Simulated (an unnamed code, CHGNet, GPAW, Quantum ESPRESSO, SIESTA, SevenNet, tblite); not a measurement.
# tblite on void in P4S5 (90 atoms): settings against a plane-wave reference

How do the settings of tblite change the result for void in P4S5 (90 atoms)? A plane-wave run serves as the yardstick.

Main program and level: tblite 0.8.0; the method is named at each step.

## Step 1: Set-up

The cell holds 90 atoms: 40 P and 50 S. Its edges and angles: a = 19.167 Å, b = 10.966 Å, c = 13.226 Å, α = 90.0°, β = 115.6°, γ = 90.0°. It derives from P4S5 (P2_1/m (measured, COD)), repeated 3×1×2. P2_1/m (COD entry) P4S5 (cell 6.389, 10.97, 6.613, 90, 115.7, 90), 3 x 1 x 2 conventional cells, the 8 P, 10 S nearest the centre removed; not relaxed, displaced by a Gaussian of 0.02 Å. Then every atom was moved at random, 0.02 Å r.m.s. a Cartesian component. Nearest the centre at fractional (0.533, 0.525, 0.521): P50 at 4.50 Å, P51 at 4.58 Å, S53 at 4.81 Å, S43 at 4.87 Å, S54 at 4.93 Å, S10 at 4.98 Å, P81 at 5.01 Å, S57 at 5.08 Å.

The yardstick, on the same geometry:

| Quantity | Value |
| --- | --- |
| method | Kohn-Sham DFT, PBE, SSSP efficiency 1.3.0 pseudopotentials, plane waves (Quantum ESPRESSO 7.5); sssp-pbe-1.3.0-efficiency, cutoffs 45/360 Ry, Γ point |
| r.m.s. force component | 0.614 eV/Å |
| longest force | 2.958 eV/Å |
| pressure | 1.13 GPa |
| time | 11 min on 4 MPI ranks of Intel Xeon 6975P-C (Granite Rapids), shared host |
| CPU time | 45 min |

## Step 2: GFN2-xTB

Method: GFN2-xTB tight binding, diagonalisation.

Contents of run.py:

```python
import numpy as np
from ase.io import read
from tblite.ase import TBLite

atoms = read("structure.xyz")
atoms.calc = TBLite(method="GFN2-xTB", electronic_temperature=580, accuracy=1.0, max_iterations=250, mixer_damping=0.1, verbosity=1)
energy = atoms.get_potential_energy()
forces = atoms.get_forces()
print(f"energy {energy:.6f} eV")
print("forces (eV/A)")
for i, (a, f) in enumerate(zip(atoms, forces)):
    print(f"{i:4d} {a.symbol:2s} {f[0]:10.5f} {f[1]:10.5f} {f[2]:10.5f}")
stress = -atoms.get_stress(voigt=False) * 160.21766
print("stress (GPa, compression positive)")
for row in stress:
    print(" ".join(f"{x:10.4f}" for x in row))
print("charges (e)")
print(np.array2string(atoms.get_charges(), precision=4, suppress_small=True, max_line_width=110, threshold=100000))
```

Contents of structure.xyz:

```xyz
90
Lattice="19.16700 0.00000 0.00000 0.00000 10.96600 0.00000 -5.72517 0.00000 11.92265" Properties=species:S:1:pos:R:3 pbc="T T T"
P 0.24854 1.61134 5.09729
P 3.31928 7.11233 0.83435
P 3.25048 9.38426 0.86308
P 0.24017 3.89260 5.12710
P 3.30686 2.71979 4.63898
P 0.10214 8.26277 1.35596
P 0.86187 2.72549 2.01147
P 2.66467 8.20882 3.96702
S -0.05529 1.16591 3.09440
S 3.59022 6.63147 2.92928
S 3.58926 9.86874 2.88099
S 0.01689 4.30021 3.04707
S 2.26202 1.15439 5.44937
S 1.29412 6.62281 0.49741
S 1.23612 9.79472 0.48609
S 2.29891 4.31479 5.45318
S 2.86129 2.77758 2.56766
S 0.55818 8.17000 3.40189
P -2.64914 1.61650 11.09379
P 0.43510 7.08524 6.79436
P 0.41512 9.33415 6.82119
P -2.64402 3.85828 11.11584
P 0.41209 2.69303 10.51447
P -2.69596 8.22395 7.28319
P -1.99790 2.79754 7.99807
P -0.17077 8.24972 9.90415
S -2.94824 1.16218 9.05990
S 0.71340 6.59386 8.81048
S 0.68105 9.80733 8.84911
S -2.89732 4.34506 9.07361
S -0.56517 1.15187 11.43597
S -1.65481 6.63268 6.43859
S -1.61054 9.80821 6.45576
S -0.59737 4.31797 11.45993
S 0.09263 2.74435 8.49703
S -2.22069 8.21156 9.47708
P 9.73737 7.10915 0.80597
P 9.68779 9.34610 0.90922
P 6.53952 8.21671 1.37683
P 7.23537 2.78175 2.04283
S 6.36441 1.14682 3.02835
S 9.98706 9.72333 2.89565
S 8.65659 1.15593 5.48275
S 7.70710 6.63191 0.46331
S 7.63353 9.80064 0.47881
S 9.28732 2.76815 2.52236
P 3.79780 1.58261 11.09951
P 3.75331 3.92221 11.13468
P 6.86601 2.74413 10.56514
P 4.38400 2.75916 7.98996
P 6.20876 8.19698 9.94969
S 3.49301 1.15198 8.99206
S 7.10183 9.78090 8.83588
S 3.46476 4.36326 9.08124
S 5.77490 1.15582 11.41200
S 5.81679 4.37072 11.43215
[... 30 atom lines left out ...]
S 11.15329 9.81128 6.42035
S 12.20414 4.30185 11.48974
S 12.83405 2.75433 8.42288
S 10.54139 8.27571 9.43451
```

Run with:

```bash
$ OMP_NUM_THREADS=1 python run.py > output.txt
```

The log of the run:

```text
------------------------------------------------------------
  cycle        total energy    energy error   density error
------------------------------------------------------------
      1     -262.4280730471  -2.6318614E+02   3.5587649E-01
      2     -264.1076968941  -1.6796238E+00   2.8757968E-01
      3     -264.0623537982   4.5343096E-02   2.4221931E-01
      4     -262.5019119964   1.5604418E+00   2.4755049E-01
      5     -264.7019493058  -2.2000373E+00   1.6933644E-01
      6     -264.6101153084   9.1833997E-02   1.4916753E-01
      7     -264.0037305357   6.0638477E-01   1.4345136E-01
      8     -264.7066112785  -7.0288074E-01   9.3531999E-02
      9     -264.9710029103  -2.6439163E-01   6.5516548E-02
     10     -264.6281968370   3.4280607E-01   9.0409023E-02
     11     -265.0582876475  -4.3009081E-01   4.1038497E-02
     12     -265.0292129452   2.9074702E-02   4.1288118E-02
     13     -265.0907703242  -6.1557379E-02   2.1656931E-02
     14     -265.0717989286   1.8971396E-02   2.5635406E-02
     15     -265.0660275259   5.7714027E-03   3.0510670E-02
     16     -265.1006146874  -3.4587161E-02   1.2637836E-02
     17     -265.0993943273   1.2203601E-03   9.4630180E-03
     18     -265.1012491140  -1.8547867E-03   6.7755557E-03
     19     -265.0989001354   2.3489786E-03   8.0623375E-03
     20     -265.1000130896  -1.1129543E-03   6.3148218E-03
     21     -265.1025795871  -2.5664975E-03   3.2325647E-03
     22     -265.1029176473  -3.3806019E-04   1.9503917E-03
     23     -265.1028238760   9.3771297E-05   1.7711828E-03
     24     -265.1030015556  -1.7767960E-04   8.1090092E-04
[...]
28     -265.1030193762  -3.1751363E-06   2.5686368E-04
     29     -265.1030191370   2.3925077E-07   2.5207466E-04
     30     -265.1030192578  -1.2078789E-07   2.1046751E-04
     31     -265.1030211325  -1.8747517E-06   1.1163961E-04
     32     -265.1030216411  -5.0855311E-07   7.6194854E-05
     33     -265.1030217683  -1.2721955E-07   4.4265316E-05
     34     -265.1030217891  -2.0843459E-08   3.7440560E-05
     35     -265.1030218482  -5.9068498E-08   1.7688247E-05
------------------------------------------------------------
energy -7213.820664 eV
forces (eV/A)
   0 P    -0.95855   -0.07573    0.86875
   1 P     0.00824   -0.33218    0.04065
   2 P     0.86508    0.25001   -0.43116
   3 P    -0.30617    0.14369    0.04018
   4 P     1.83121    0.06323   -0.29699
   5 P    -0.28196   -0.76864   -0.47363
   6 P    -0.17604   -0.24358   -1.19524
   7 P     0.00821    0.39938    0.28514
   8 S    -0.16706   -0.61291   -0.31181
   9 S    -0.09858   -0.02756   -0.40143
  10 S    -0.47186   -0.39205    0.24044
  11 S    -0.53495    0.94623    0.46731
  12 S    -0.19277   -1.06654    0.47053
  13 S    -0.13383    0.15922    0.11422
  14 S    -0.25768    0.58807   -0.08410
  15 S    -0.64405    0.96229    0.53577
  16 S     0.77656   -0.16170   -0.55874
  17 S     0.23465    0.13393    0.32201
  18 P    -0.28680   -0.60946    0.38047
  19 P     0.02696   -0.55177   -0.38783
  20 P     0.52895    0.47895   -0.72471
  21 P    -0.20406    0.49955    0.53466
  22 P     2.11230    0.76036    1.22658
  23 P    -0.84801   -0.01047    0.60740
[...]
82 S     0.04404   -0.24901    0.05633
  83 S    -0.22574   -0.35784   -1.43093
  84 S     0.36560    0.68481    0.45337
  85 S    -0.50605   -1.25366    0.14688
  86 S     1.20059   -0.41515    0.53311
  87 S    -0.72720    0.31357   -0.25424
  88 S    -0.07794   -0.11641    0.36099
  89 S     1.64129   -0.12774    0.21889
stress (GPa, compression positive)
   -1.1208    -0.1936    -0.2307
   -0.1936    -0.3257     0.1884
   -0.2307     0.1884    -0.8533
charges (e)
[ 0.0791  0.0997  0.0775  0.1057  0.1263  0.1577  0.1285  0.1737 -0.0932 -0.094  -0.0896 -0.1028 -0.0711
 -0.1368 -0.0928 -0.0895 -0.1142 -0.1087  0.0891  0.1233  0.1196  0.0909  0.1065  0.1589  0.1515  0.1438
 -0.092  -0.0944 -0.0614 -0.0803 -0.0911 -0.1269 -0.1036 -0.1109 -0.0739 -0.1315  0.2108  0.0339  0.2032
  0.1928 -0.1151 -0.172  -0.086  -0.0447 -0.1107 -0.1618  0.0844  0.1026  0.1464  0.1814  0.1858 -0.086
 -0.1292 -0.1097 -0.0687 -0.1096 -0.2104  0.1137  0.0822  0.112   0.1055  0.1302  0.1474  0.148   0.1303
 -0.071  -0.111  -0.0916 -0.0696 -0.112  -0.0869 -0.104  -0.1216 -0.094  -0.1108  0.0747  0.2306  0.0913
  0.113   0.1074  0.1828  0.0917 -0.0612 -0.0362 -0.129  -0.1194 -0.1102 -0.0774 -0.0832 -0.1823]
```

Banners, paths, timers and routine set-up lines are dropped from the logs unmarked, and long logs keep their key lines alone; longer cuts are marked.

Against the reference:

* r.m.s. force component: 0.6893 eV/Å
* r.m.s. difference of force components: 237.1 meV/Å
* longest difference of force vectors: 985.9 meV/Å
* force difference over r.m.s. force: 38.62 %
* slope of forces against the reference's: 1.056
* correlation of force components: 0.9403
* pressure: -0.7666 GPa
* pressure difference: -1.896 GPa

Length of the force difference by element (eV/Å):

```
element  atoms  mean  most
      P     40  0.48  0.99
      S     50  0.27  0.68
```

Local excerpt of 14 atoms (numbers count through the whole input) about the centre named in the set-up; x, y, z are measured from there.

```
atom      x      y      z  distance (Å)  bonds  Mulliken charge (e)     Fx     Fy  Fz (eV/Å)
 P50  -2.84  -2.99   1.78          4.50      2                 0.18  -0.04   0.18       0.67
 P51  -1.02   2.44   3.74          4.58      2                 0.19  -1.30   2.06      -1.88
 S53  -0.12   4.03   2.62          4.81      1                -0.13  -1.23  -2.02       1.36
 S43   1.43  -4.60  -0.73          4.87      0                -0.09  -0.01   0.11      -0.55
 S54  -3.76  -1.39   2.87          4.93      2                -0.11   0.36  -0.39      -0.29
 S10  -3.64   0.88  -3.28          4.98      2                -0.09  -0.10  -0.03      -0.40
 P81   3.58  -2.98   1.83          5.01      2                 0.18  -0.39   0.77       0.10
 S57  -3.10   2.47   3.18          5.08      1                -0.21   2.50  -0.07       0.97
 P40   0.01  -2.97  -4.17          5.12      2                 0.19   1.30  -1.83       1.32
 S46   2.06  -2.99  -3.69          5.18      1                -0.16  -2.18  -0.07      -0.32
 S16  -4.93  -1.44  -0.76          5.19      2                -0.09  -0.64   0.96       0.54
  P5  -3.92  -3.03  -1.57          5.20      3                 0.13   1.83   0.06      -0.30
 S90   3.32   2.52   3.22          5.27      1                -0.18   1.64  -0.13       0.22
 P49  -0.36  -3.01   4.35          5.30      2                 0.15  -0.24   0.33      -0.15
```

Atoms are counted from 1 here, from 0 in the log.

Forces lie 39 % from the reference's.

## Step 3: GFN1-xTB

Method: GFN1-xTB tight binding, diagonalisation.

Changes to run.py since step 2:

```diff
@@ -5,3 +5,3 @@
 atoms = read("structure.xyz")
-atoms.calc = TBLite(method="GFN2-xTB", electronic_temperature=580, accuracy=1.0, max_iterations=250, mixer_damping=0.1, verbosity=1)
+atoms.calc = TBLite(method="GFN1-xTB", electronic_temperature=580, accuracy=1.0, max_iterations=250, mixer_damping=0.1, verbosity=1)
 energy = atoms.get_potential_energy()
```

structure.xyz is that of step 2.

The log of the run:

```text
------------------------------------------------------------
  cycle        total energy    energy error   density error
------------------------------------------------------------
      1     -287.2278428341  -2.8739044E+02   4.5662918E-01
      2     -286.4820125862   7.4583025E-01   3.5619772E-01
      3     -291.0511959869  -4.5691834E+00   2.7936743E-01
[...]
32     -292.5537233259  -3.7157668E-07   2.3115630E-05
     33     -292.5537233315  -5.5912324E-09   1.9124091E-05
------------------------------------------------------------
energy -7960.792298 eV
forces (eV/A)
   0 P    -0.44455   -0.00295    0.39166
   1 P    -0.36793   -0.11293    0.50820
   2 P     0.49066    0.07596    0.02286
[...]
88 S    -0.58323   -0.02351    0.69006
  89 S     2.70337   -0.16826    0.86997
stress (GPa, compression positive)
   -4.1001    -0.2904    -0.3361
   -0.2904    -2.5695     0.3208
   -0.3361     0.3208    -3.9175
charges (e)
[ 0.1014  0.1113  0.1074  0.108   0.1681  0.1707  0.1576  0.1716 -0.1061 -0.1065 -0.0958 -0.11   -0.0946
 -0.1263 -0.1005 -0.1053 -0.1188 -0.1157  0.1082  0.1172  0.1156  0.1089  0.1539  0.1641  0.1619  0.1618
 -0.1089 -0.0996 -0.0802 -0.1009 -0.0965 -0.1106 -0.0994 -0.1183 -0.0992 -0.1322  0.116   0.1336  0.1498
  0.156  -0.1544 -0.168  -0.1179 -0.0589 -0.076  -0.1809  0.1217  0.1188  0.1153  0.1361  0.153  -0.072
 -0.1757 -0.0839 -0.0507 -0.089  -0.2072  0.1233  0.1068  0.1121  0.1069  0.1644  0.1693  0.1616  0.1585
 -0.0777 -0.1115 -0.1041 -0.0854 -0.1035 -0.1014 -0.1037 -0.1081 -0.1097 -0.1149  0.1162  0.1191  0.1382
  0.0598  0.159   0.141   0.1644 -0.0566 -0.0604 -0.1086 -0.0946 -0.1324 -0.0733 -0.0898 -0.1928]
```

Against the reference:

| Item | Value |
| --- | --- |
| r.m.s. force component | 0.8367 eV/Å |
| r.m.s. difference of force components | 406.8 meV/Å |
| longest difference of force vectors | 1679 meV/Å |
| force difference over r.m.s. force | 66.25 % |
| slope of forces against the reference's | 1.209 |
| correlation of force components | 0.8872 |
| pressure | -3.529 GPa |
| pressure difference | -4.659 GPa |

Against the first run (39 %), the force difference from the reference is 66 %.

## Step 4: All runs compared

Differences are against the plane-wave reference, forces as r.m.s. over components; share is that over the reference's r.m.s. force, slope the least-squares factor from reference forces to these. Total energies of different programs have different zeros and aren't compared.

```csv
run,"Δ force, r.m.s. (meV/Å)",share (%),slope,Δ pressure (GPa),cores,CPU time,memory (GiB)
reference,-,-,-,-,4,45 min,6.8
tblite GFN2-xTB,237,38.6,1.056,-1.90,1,-,-
tblite GFN1-xTB,407,66.3,1.209,-4.66,1,-,-
```

CPU time is summed over cores on a shared host, where runs went side by side, so it is rough. Memory under MPI is the largest rank's times the ranks.

## Step 5: Outcome

| Property | Result |
| --- | --- |
| nearest in forces | tblite GFN2-xTB, 39 % |

In words: Tight binding differs by 39 % (tblite GFN2-xTB) to 66 % (tblite GFN1-xTB); it is another model, with fitted parameters of its own, and the xTB methods hold dispersion. Of the electronic-structure runs, tblite GFN2-xTB comes nearest, at 39 %; its pressure misses by -1.9 GPa. Periodic xTB results under one method name differ between programs and library versions. The reference's pressure holds the uncorrected Pulay stress of its 45 Ry basis, so small pressure differences, and their order, may be the reference's own error. The runs have no spin polarisation, so any moments at edges, vacancies or dangling bonds can't form. The electronic-structure runs sample only Γ, in a cell whose shortest periodic width is 11 Å, which is coarse for a cell with partly filled levels.

[Also dropped from logs without a mark: logging warnings of Python, and SIESTA's first energy breakdown and zero terms.]

[Logs are printed without paths, hosts, clocks, repeated set-up lines and the standing remarks that a program may print on its own settings, such as how far it seeks lower states.]

[Hosts, paths, dates, database ids (printed as entryN), source tags and the programs' standing remarks are cut or masked in the printed files.]
